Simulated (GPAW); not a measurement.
# Si K ELNES/XANES of CaSi2 (P-3m1) from DFT, part 3 of 3

Aim: the dependence of the Si K near-edge features of CaSi2 (P-3m1) on volume.

GPAW 26.7.0; X-ray absorption from dipole matrix elements to empty bands, plane-wave PAW LDA.

So far. Step 4 (Spectrum with XCH, Si atom 2): The total-energy difference is 1843.49 eV. One term is added: -14.86 eV, since the hole is spin-paired here and a spin-polarised one costs that much less in the free atom (computed apart). The photon energy is then 1828.63 eV. The tabulated edge of the element is 1839 eV. The functional leaves an error in such absolute values: in the free atom LDA prices this hole 7.8 eV below PBE (computed apart), and PBE is itself good to a few eV.

**7. Supercell without a hole, the energy reference**

Level of this step: plane-wave PAW DFT, LDA, self-consistent field (GPAW).

The cell changes for the next run, so it gets a reference energy of its own.

The cell differs from the one that the last finished run ended in (a 6.270 → 6.405 Å, b 6.270 → 6.405 Å, c 6.270 → 6.405 Å).

Input file scf.py:

```python
import numpy as np
from ase import Atoms
from ase.parallel import parprint, paropen
from gpaw import GPAW, PW, FermiDirac, Mixer, MixerDif, setup_paths
from gpaw.test import gen
setup_paths.insert(0, '.')
gen('Si', name='nch1s', xcname='LDA', corehole=(1, 0, 0), write_xml=True)
from gpaw.mpi import world
world.barrier()

atoms = Atoms('Ca3Si6',
    cell=[[3.81110845, 0, 5.14747116],
     [-1.90555423, 3.30051674, 5.14747116],
     [-1.90555423, -3.30051674, 5.14747116]],
    scaled_positions=[[0, 0, 0],
     [0.33333333, 0.33333333, 0.33333333],
     [0.66666667, 0.66666667, 0.66666667],
     [0.53333333, 0.2, 0.86666667],
     [0.86666667, 0.53333333, 0.2],
     [0.2, 0.86666667, 0.53333333],
     [0.13333333, 0.46666667, 0.8],
     [0.46666667, 0.8, 0.13333333],
     [0.8, 0.13333333, 0.46666667]],
    pbc=True)
atoms.calc = calc = GPAW(legacy_gpaw=True, mode=PW(430), xc='LDA', setups={3: 'nch1s'},
    kpts={'size': (4, 4, 4), 'gamma': True}, occupations=FermiDirac(0.1),
    charge=0, mixer=Mixer(0.1, 5, 50), maxiter=150,
    convergence={'density': 0.0001}, txt='scf.txt')
energy = atoms.get_potential_energy() + calc.get_reference_energy()
ef = calc.get_fermi_level()
out = dict(energy=energy, fermi=ef, forces=atoms.get_forces().tolist())
parprint(f'all-electron energy {energy:.4f} eV, Fermi level {ef:.4f} eV')
ev = np.array([[calc.get_eigenvalues(k, s) for k in range(len(calc.get_ibz_k_points()))] for s in range(calc.get_number_of_spins())])
out['homo'], out['lumo'], out['counts'] = ev[ev < ef].max(), ev[ev > ef].min(), sorted(set((ev < ef).sum((0, 2)).tolist()))
out['filled'] = (ev[:, 0] < ef).sum(1).tolist()
import json
with paropen('out.json', 'w') as f:
    json.dump(out, f)
```

On the command line:

```bash
$ OMP_NUM_THREADS=1 mpirun -n 2 gpaw python scf.py
```

Numbers of over 12 decimals in the logs are rounded to 6 here.

What it wrote:

```text
Input parameters:
  convergence: {density: 0.0001}
  kpts: {gamma: True,
         size: (4, 4, 4)}
  maxiter: 150
  mixer: {backend: pulay,
          beta: 0.1,
          method: separate,
          nmaxold: 5,
          weight: 50}
  mode: {ecut: 430.0,
         name: pw}
  occupations: {fixmagmom: False,
                name: fermi-dirac,
                width: 0.1}
  setups: {3: nch1s}

Initialize ...

[...]
3s(2) :    -0.399754     1.114161
*s    :     0.600246
3p(2) :    -0.152955     1.005401
*p    :     0.847045
*d    :     0.000000
--------------------------------

Diagonalizing with gridspacing h=0.050

state   all-electron     PAW
-------------------------------
3s:      -0.399754    -0.399911
3p:      -0.152955    -0.153089
*d:                    0.032715
*f:                    0.069217
-------------------------------
all-electron energy -102597.6213 eV, Fermi level 6.2358 eV
[key lines of the parts left out:]
Converged after 16 iterations.
Dipole moment: (0.000000, -0.000000, 0.000000) |e|*Ang
Free energy:    -46.121774
Fermi level: 6.23579
```

It took 55 s on 2 MPI ranks of Arm Neoverse V1, shared host; peak memory 0.28 GiB.

Reference energy: -102597.621 eV with the cores included.

**8. Spectrum with XCH, Si atom 2**

Shorter bonds are expected to push antibonding states and scattering resonances up, and longer ones down; the cell is scaled to test that.

Changed against the first core-hole run: volume scale from 1 to 0.97.

Input file xas.py:

```python
import numpy as np
from ase import Atoms
from ase.parallel import parprint, paropen
from gpaw import GPAW, PW, FermiDirac, Mixer, MixerDif, setup_paths
from gpaw.test import gen
setup_paths.insert(0, '.')
gen('Si', name='fch1s', xcname='LDA', corehole=(1, 0, 1), write_xml=True)
from gpaw.mpi import world
world.barrier()

atoms = Atoms('Ca3Si6',
    cell=[[3.81110845, 0, 5.14747116],
     [-1.90555423, 3.30051674, 5.14747116],
     [-1.90555423, -3.30051674, 5.14747116]],
    scaled_positions=[[0, 0, 0],
     [0.33333333, 0.33333333, 0.33333333],
     [0.66666667, 0.66666667, 0.66666667],
     [0.53333333, 0.2, 0.86666667],
     [0.86666667, 0.53333333, 0.2],
     [0.2, 0.86666667, 0.53333333],
     [0.13333333, 0.46666667, 0.8],
     [0.46666667, 0.8, 0.13333333],
     [0.8, 0.13333333, 0.46666667]],
    pbc=True)
atoms.calc = calc = GPAW(legacy_gpaw=True, mode=PW(430), xc='LDA', setups={3: 'fch1s'},
    kpts={'size': (4, 4, 4), 'gamma': True}, occupations=FermiDirac(0.1),
    charge=-1, mixer=Mixer(0.1, 5, 50), maxiter=150,
    convergence={'density': 0.0001}, txt='scf.txt')
energy = atoms.get_potential_energy() + calc.get_reference_energy()
ef = calc.get_fermi_level()
out = dict(energy=energy, fermi=ef, forces=atoms.get_forces().tolist())
parprint(f'all-electron energy {energy:.4f} eV, Fermi level {ef:.4f} eV')
ev = np.array([[calc.get_eigenvalues(k, s) for k in range(len(calc.get_ibz_k_points()))] for s in range(calc.get_number_of_spins())])
out['homo'], out['lumo'], out['counts'] = ev[ev < ef].max(), ev[ev > ef].min(), sorted(set((ev < ef).sum((0, 2)).tolist()))
out['filled'] = (ev[:, 0] < ef).sum(1).tolist()

from ase.units import Ha
from gpaw.xas import dipole_matrix_elements
nb = int(calc.get_number_of_electrons() / 2) + 118
top, nb = nb, nb + 8 + nb // 12
nscf = calc.fixed_density(kpts={'size': (4, 4, 4), 'gamma': True}, nbands=nb,
    convergence={'bands': top, 'eigenstates': 1e-5}, maxiter=60, txt='nscf.txt')
cell = atoms.cell.array
ops = [cell.T @ U.T @ np.linalg.inv(cell.T) for U in nscf.wfs.kd.symmetry.op_scc]
E = np.arange(-6, 34, 0.1)
fwhm = np.interp(E, [4, 25], [0.9, 3.5])
Y, X, zero, highest = 0, 0, 1e9, 1e9
for spin in range(nscf.get_number_of_spins()):
    wfs = nscf.wfs
    A = dipole_matrix_elements(wfs.setups[3])
    eps = np.zeros((wfs.kd.nibzkpts, nb))
    d = np.zeros((3, A.shape[1], wfs.kd.nibzkpts, nb), complex)
    for kpt in wfs.kpt_u:
        if kpt.s == spin and 3 in kpt.P_ani:
            eps[kpt.k] = kpt.eps_n * Ha
            d[:, :, kpt.k] = (kpt.weight * wfs.nspins / 2) ** 0.5 * np.inner(A, kpt.P_ani[3])
    world.sum(eps)
    world.sum(d)
    T = np.einsum('amkn,bmkn->abkn', d, d.conj()).real
    T = sum(np.einsum('ai,ijkn,bj->abkn', R, T, R) for R in ops) / len(ops)
    empty = eps > ef
    zero, highest = min(zero, eps[empty].min()), min(highest, eps[:, top - 1].min())
    lines = [(eps, T, empty)] if spin == 0 else lines + [(eps, T, empty)]
for eps, T, empty in lines:
    f = np.einsum('aakn->akn', T).reshape(3, -1)
    x = eps.ravel() - zero
    w = np.interp(x, E, fwhm) / 2.35482
    g = np.exp(-0.5 * ((E[:, None] - x) / w) ** 2) / (w * (2 * np.pi) ** 0.5)
    Y = Y + (f * empty.ravel()) @ g.T
    X = X + (f * ~empty.ravel()) @ g.T
out.update(E=E.round(2).tolist(), xas=Y.tolist(), xes=X.tolist(), zero=zero, valid=highest - zero, nk=len(eps), nb=nb)
for i in range(0, len(E), 10):
    parprint(f'{E[i]:7.2f}', *(f'{v:10.3e}' for v in Y[:, i]))
import json
with paropen('out.json', 'w') as f:
    json.dump(out, f)
```

On the command line:

```bash
$ OMP_NUM_THREADS=1 mpirun -n 2 gpaw python xas.py
```

What it wrote:

```text
Input parameters:
  charge: -1
  convergence: {density: 0.0001}
  kpts: {gamma: True,
         size: (4, 4, 4)}
  maxiter: 150
  mixer: {backend: pulay,
          beta: 0.1,
          method: separate,
          nmaxold: 5,
          weight: 50}
  mode: {ecut: 430.0,
         name: pw}
  occupations: {fixmagmom: False,
                name: fermi-dirac,
                width: 0.1}
  setups: {3: fch1s}

Initialize ...

[...]
*p    :     0.468798
*d    :     0.000000
--------------------------------

Diagonalizing with gridspacing h=0.050

state   all-electron     PAW
-------------------------------
3s:      -0.832237    -0.832487
3p:      -0.531202    -0.531501
*d:                   -0.147046
*f:                   -0.019078
-------------------------------
all-electron energy -100754.1493 eV, Fermi level 6.5801 eV
[...]
32.00  3.517e-06  3.521e-06  4.141e-06
  33.00  3.011e-06  3.029e-06  3.688e-06
[key lines of the parts left out:]
Converged after 19 iterations.
Dipole moment: (-0.056010, -0.068347, 0.365608) |e|*Ang
Free energy:    -56.277998
Fermi level: 6.58014
```

Wall time 4.9 min (2 MPI ranks); peak memory 0.57 GiB; 9.9 min of CPU time.

| E (eV) | first run | this run |
| --- | --- | --- |
| -2.0 | 0.00 | 0.00 |
| -1.0 | 0.00 | 0.00 |
| 0.0 | 0.67 | 0.62 |
| 1.0 | 1.77 | 1.75 |
| 2.0 | 1.04 | 1.08 |
| 3.0 | 0.94 | 0.88 |
| 4.0 | 1.35 | 1.30 |
| 5.0 | 1.27 | 1.25 |
| 6.0 | 1.10 | 1.11 |
| 7.0 | 1.09 | 1.10 |
| 8.0 | 1.08 | 1.07 |
| 9.0 | 1.02 | 1.05 |
| 10.0 | 1.05 | 1.01 |
| 11.0 | 1.00 | 1.06 |
| 12.0 | 0.85 | 0.91 |
| 13.0 | 0.79 | 0.83 |
| 14.0 | 0.78 | 0.81 |
| 15.0 | 0.79 | 0.81 |
| 16.0 | 0.76 | 0.78 |
| 17.0 | 0.74 | 0.74 |
| 18.0 | 0.79 | 0.76 |
| 19.0 | 0.83 | 0.81 |
| 20.0 | 0.83 | 0.83 |
| 21.0 | 0.81 | 0.82 |
| 22.0 | 0.79 | 0.81 |
| 23.0 | 0.73 | 0.77 |
| 24.0 | 0.66 | 0.70 |
| 25.0 | 0.62 | 0.63 |
| 26.0 | 0.64 | 0.62 |
| 27.0 | 0.69 | 0.66 |
| 28.0 | 0.75 | 0.71 |

Against the first run the r.m.s. difference is 3 %. The highest intensity below 16 eV goes from 0.9 eV (1.78) to 1.0 eV (1.75).

The photon energy of the zero moves by -0.02 eV.

**9. Supercell without a hole, the energy reference**

The cell and mesh change for the next run, so it gets a reference energy of its own.

The cell differs from the one that the last finished run ended in (a 6.405 → 6.659 Å, b 6.405 → 6.659 Å, c 6.405 → 6.659 Å).

Edit scf.py of step 7 so:

```diff
@@ -11,5 +11,5 @@
 atoms = Atoms('Ca3Si6',
-    cell=[[3.81110845, 0, 5.14747116],
-     [-1.90555423, 3.30051674, 5.14747116],
-     [-1.90555423, -3.30051674, 5.14747116]],
+    cell=[[3.9621985, 0, 5.35154083],
+     [-1.98109925, 3.43136455, 5.35154083],
+     [-1.98109925, -3.43136455, 5.35154083]],
     scaled_positions=[[0, 0, 0],
@@ -25,3 +25,3 @@
 atoms.calc = calc = GPAW(legacy_gpaw=True, mode=PW(430), xc='LDA', setups={3: 'nch1s'},
-    kpts={'size': (4, 4, 4), 'gamma': True}, occupations=FermiDirac(0.1),
+    kpts={'size': (3, 3, 3), 'gamma': True}, occupations=FermiDirac(0.1),
     charge=0, mixer=Mixer(0.1, 5, 50), maxiter=150,
```

On the command line:

```bash
$ OMP_NUM_THREADS=1 mpirun -n 2 gpaw python scf.py
```

What it wrote:

```text
Input parameters:
  convergence: {density: 0.0001}
  kpts: {gamma: True,
         size: (3, 3, 3)}
  maxiter: 150
  mixer: {backend: pulay,
          beta: 0.1,
          method: separate,
          nmaxold: 5,
          weight: 50}
  mode: {ecut: 430.0,
         name: pw}
  occupations: {fixmagmom: False,
                name: fermi-dirac,
                width: 0.1}
  setups: {3: nch1s}

Initialize ...

[...]
3s(2) :    -0.399754     1.114161
*s    :     0.600246
3p(2) :    -0.152955     1.005401
*p    :     0.847045
*d    :     0.000000
--------------------------------

Diagonalizing with gridspacing h=0.050

state   all-electron     PAW
-------------------------------
3s:      -0.399754    -0.399911
3p:      -0.152955    -0.153089
*d:                    0.032715
*f:                    0.069217
-------------------------------
all-electron energy -102596.7765 eV, Fermi level 5.2338 eV
[key lines of the parts left out:]
Converged after 20 iterations.
Dipole moment: (0.000000, -0.000000, 0.000000) |e|*Ang
Free energy:    -45.277360
Fermi level: 5.23377
```

It took 31 s on 2 MPI ranks; peak memory 0.25 GiB; 62 s of CPU time.

Reference energy: -102596.777 eV with the cores included.

**10. Spectrum with XCH, Si atom 2**

Shorter bonds are expected to push antibonding states and scattering resonances up, and longer ones down; the cell is scaled to test that.

Changed against the first core-hole run: volume scale from 1 to 1.09; the field's mesh follows (4×4×4 to 3×3×3).

Edit xas.py of step 8 so:

```diff
@@ -11,5 +11,5 @@
 atoms = Atoms('Ca3Si6',
-    cell=[[3.81110845, 0, 5.14747116],
-     [-1.90555423, 3.30051674, 5.14747116],
-     [-1.90555423, -3.30051674, 5.14747116]],
+    cell=[[3.9621985, 0, 5.35154083],
+     [-1.98109925, 3.43136455, 5.35154083],
+     [-1.98109925, -3.43136455, 5.35154083]],
     scaled_positions=[[0, 0, 0],
@@ -25,3 +25,3 @@
 atoms.calc = calc = GPAW(legacy_gpaw=True, mode=PW(430), xc='LDA', setups={3: 'fch1s'},
-    kpts={'size': (4, 4, 4), 'gamma': True}, occupations=FermiDirac(0.1),
+    kpts={'size': (3, 3, 3), 'gamma': True}, occupations=FermiDirac(0.1),
     charge=-1, mixer=Mixer(0.1, 5, 50), maxiter=150,
@@ -38,3 +38,3 @@
 from gpaw.xas import dipole_matrix_elements
-nb = int(calc.get_number_of_electrons() / 2) + 118
+nb = int(calc.get_number_of_electrons() / 2) + 133
 top, nb = nb, nb + 8 + nb // 12
```

On the command line:

```bash
$ OMP_NUM_THREADS=1 mpirun -n 2 gpaw python xas.py
```

What it wrote:

```text
Input parameters:
  charge: -1
  convergence: {density: 0.0001}
  kpts: {gamma: True,
         size: (3, 3, 3)}
  maxiter: 150
  mixer: {backend: pulay,
          beta: 0.1,
          method: separate,
          nmaxold: 5,
          weight: 50}
  mode: {ecut: 430.0,
         name: pw}
  occupations: {fixmagmom: False,
                name: fermi-dirac,
                width: 0.1}
  setups: {3: fch1s}

Initialize ...

[...]
*p    :     0.468798
*d    :     0.000000
--------------------------------

Diagonalizing with gridspacing h=0.050

state   all-electron     PAW
-------------------------------
3s:      -0.832237    -0.832487
3p:      -0.531202    -0.531501
*d:                   -0.147046
*f:                   -0.019078
-------------------------------
all-electron energy -100753.2180 eV, Fermi level 5.6311 eV
[...]
32.00  3.467e-06  3.463e-06  3.784e-06
  33.00  3.608e-06  3.597e-06  3.689e-06
[key lines of the parts left out:]
Converged after 23 iterations.
Dipole moment: (-0.044506, -0.005868, 0.350160) |e|*Ang
Free energy:    -55.354900
Fermi level: 5.63112
```

Elapsed: 5.5 min, on 2 MPI ranks; peak memory 0.58 GiB; 11 min of CPU time.

| E (eV) | first run | this run |
| --- | --- | --- |
| -2.0 | 0.00 | 0.00 |
| -1.0 | 0.00 | 0.00 |
| 0.0 | 0.67 | 0.85 |
| 1.0 | 1.77 | 1.82 |
| 2.0 | 1.04 | 1.02 |
| 3.0 | 0.94 | 1.12 |
| 4.0 | 1.35 | 1.44 |
| 5.0 | 1.27 | 1.23 |
| 6.0 | 1.10 | 1.10 |
| 7.0 | 1.09 | 1.07 |
| 8.0 | 1.08 | 1.11 |
| 9.0 | 1.02 | 1.03 |
| 10.0 | 1.05 | 0.99 |
| 11.0 | 1.00 | 0.81 |
| 12.0 | 0.85 | 0.72 |
| 13.0 | 0.79 | 0.72 |
| 14.0 | 0.78 | 0.76 |
| 15.0 | 0.79 | 0.75 |
| 16.0 | 0.76 | 0.74 |
| 17.0 | 0.74 | 0.80 |
| 18.0 | 0.79 | 0.85 |
| 19.0 | 0.83 | 0.83 |
| 20.0 | 0.83 | 0.81 |
| 21.0 | 0.81 | 0.77 |
| 22.0 | 0.79 | 0.70 |
| 23.0 | 0.73 | 0.64 |
| 24.0 | 0.66 | 0.63 |
| 25.0 | 0.62 | 0.66 |
| 26.0 | 0.64 | 0.72 |
| 27.0 | 0.69 | 0.76 |
| 28.0 | 0.75 | 0.76 |

The scaled spectrum changes by 9 % r.m.s. The highest intensity below 16 eV goes from 0.9 eV (1.78) to 0.8 eV (1.87).

The photon energy of the zero moves by +0.07 eV.

**11. The volumes side by side**

| volume | nearest distance (Å) | shift of the zero (eV) | maximum 1 (eV above own zero) | maximum 2 (eV above own zero) |
| --- | --- | --- | --- | --- |
| 0.91 | 2.378 | -0.09 | 1.0 | 4.4 |
| 0.97 | 2.429 | -0.02 | 1.0 | 4.2 |
| 1 | 2.454 | +0.00 | 0.9 | 4.1 |
| 1.09 | 2.526 | +0.07 | 0.8 | 3.9 |

The curves, each shifted by its zero's change so that they share one photon-energy axis, counted from the zero at V × 1:

| E (eV) | V × 0.91 | V × 0.97 | V × 1 | V × 1.09 |
| --- | --- | --- | --- | --- |
| -2.0 | 0.00 | 0.00 | 0.00 | 0.00 |
| -1.0 | 0.01 | 0.01 | 0.00 | 0.00 |
| 0.0 | 0.79 | 0.65 | 0.67 | 0.72 |
| 1.0 | 1.68 | 1.75 | 1.77 | 1.84 |
| 2.0 | 0.99 | 1.06 | 1.04 | 1.06 |
| 3.0 | 0.84 | 0.89 | 0.94 | 1.09 |
| 4.0 | 1.22 | 1.30 | 1.35 | 1.44 |
| 5.0 | 1.18 | 1.25 | 1.27 | 1.25 |
| 6.0 | 1.11 | 1.11 | 1.10 | 1.10 |
| 7.0 | 1.09 | 1.09 | 1.09 | 1.08 |
| 8.0 | 1.05 | 1.07 | 1.08 | 1.11 |
| 9.0 | 1.06 | 1.04 | 1.02 | 1.03 |
| 10.0 | 0.97 | 1.01 | 1.05 | 1.00 |
| 11.0 | 1.06 | 1.06 | 1.00 | 0.82 |
| 12.0 | 1.01 | 0.90 | 0.85 | 0.73 |
| 13.0 | 0.90 | 0.83 | 0.79 | 0.72 |
| 14.0 | 0.88 | 0.81 | 0.78 | 0.76 |
| 15.0 | 0.85 | 0.81 | 0.79 | 0.75 |
| 16.0 | 0.82 | 0.78 | 0.76 | 0.74 |
| 17.0 | 0.77 | 0.74 | 0.74 | 0.80 |
| 18.0 | 0.75 | 0.76 | 0.79 | 0.85 |
| 19.0 | 0.78 | 0.82 | 0.83 | 0.83 |
| 20.0 | 0.82 | 0.83 | 0.83 | 0.81 |
| 21.0 | 0.82 | 0.82 | 0.81 | 0.77 |
| 22.0 | 0.82 | 0.81 | 0.79 | 0.71 |
| 23.0 | 0.81 | 0.77 | 0.73 | 0.65 |
| 24.0 | 0.77 | 0.69 | 0.66 | 0.63 |
| 25.0 | 0.69 | 0.63 | 0.62 | 0.66 |
| 26.0 | 0.64 | 0.62 | 0.64 | 0.71 |
| 27.0 | 0.63 | 0.66 | 0.69 | 0.76 |

**12. What came out**

```json
{"absorber and edge": "Si K, atom 2 of the ground-state input (counted from 1)", "surroundings": "3 Si at 2.45 Å and 3 Ca at 3.04 Å (distorted octahedral, site symmetry 3m)", "highest intensity below 16 eV": "0.9 eV above the zero, height 1.78", "photon energy of the zero, with the added terms": "1828.6 eV (raw 1843.5 eV; LDA puts this hole about 8 eV below PBE, itself good to a few eV)"}
```

**Reading.** From V × 0.91 to V × 1.09 the nearest distance grows by 0.147 Å and the zero moves by +0.16 eV. Above their own zero, the maxima move from 1.0 to 0.8 eV and from 4.4 to 3.9 eV. The Si K edge of atom 2, with 3 Si at 2.45 Å and 3 Ca at 3.04 Å (distorted octahedral, site symmetry 3m), has its highest intensity of the first 16 eV at 0.9 eV above the zero, near 1830 eV in photon energy (LDA puts this hole about 8 eV below PBE, itself good to a few eV), 1.8 times the mean level of the first 20 eV (Gaussian full width 0.9 eV up to 4 eV, rising linearly to 3.5 eV at 25 eV). At the Si K edge of atom 2 polarisation matters most near 5.2 eV, where the curves differ by 0.5 on this scale. The mesh is coarse (0.29 Å⁻¹ between points), so small maxima may be mesh ripples. The structure is a published determination, not relaxed.

[Banner, clock and machine lines of the logs are left out without a mark of their own.]

[Logs are printed without paths, hosts, clocks, repeated set-up lines and the standing remarks that a program may print on its own settings, such as how far it seeks lower states.]

[Hosts, paths, dates, database ids (printed as entryN), source tags and the programs' standing remarks are cut or masked in the printed files.]

[Lists of maxima count a maximum above −3 eV only where it reaches 4 % of the highest in the window and stands out from its surroundings by 2 % of it (1.5 % where it reaches 55 %); shoulders and weaker maxima are passed over, and of the rest the first, up to two pre-edge ones and the few strongest are named.]
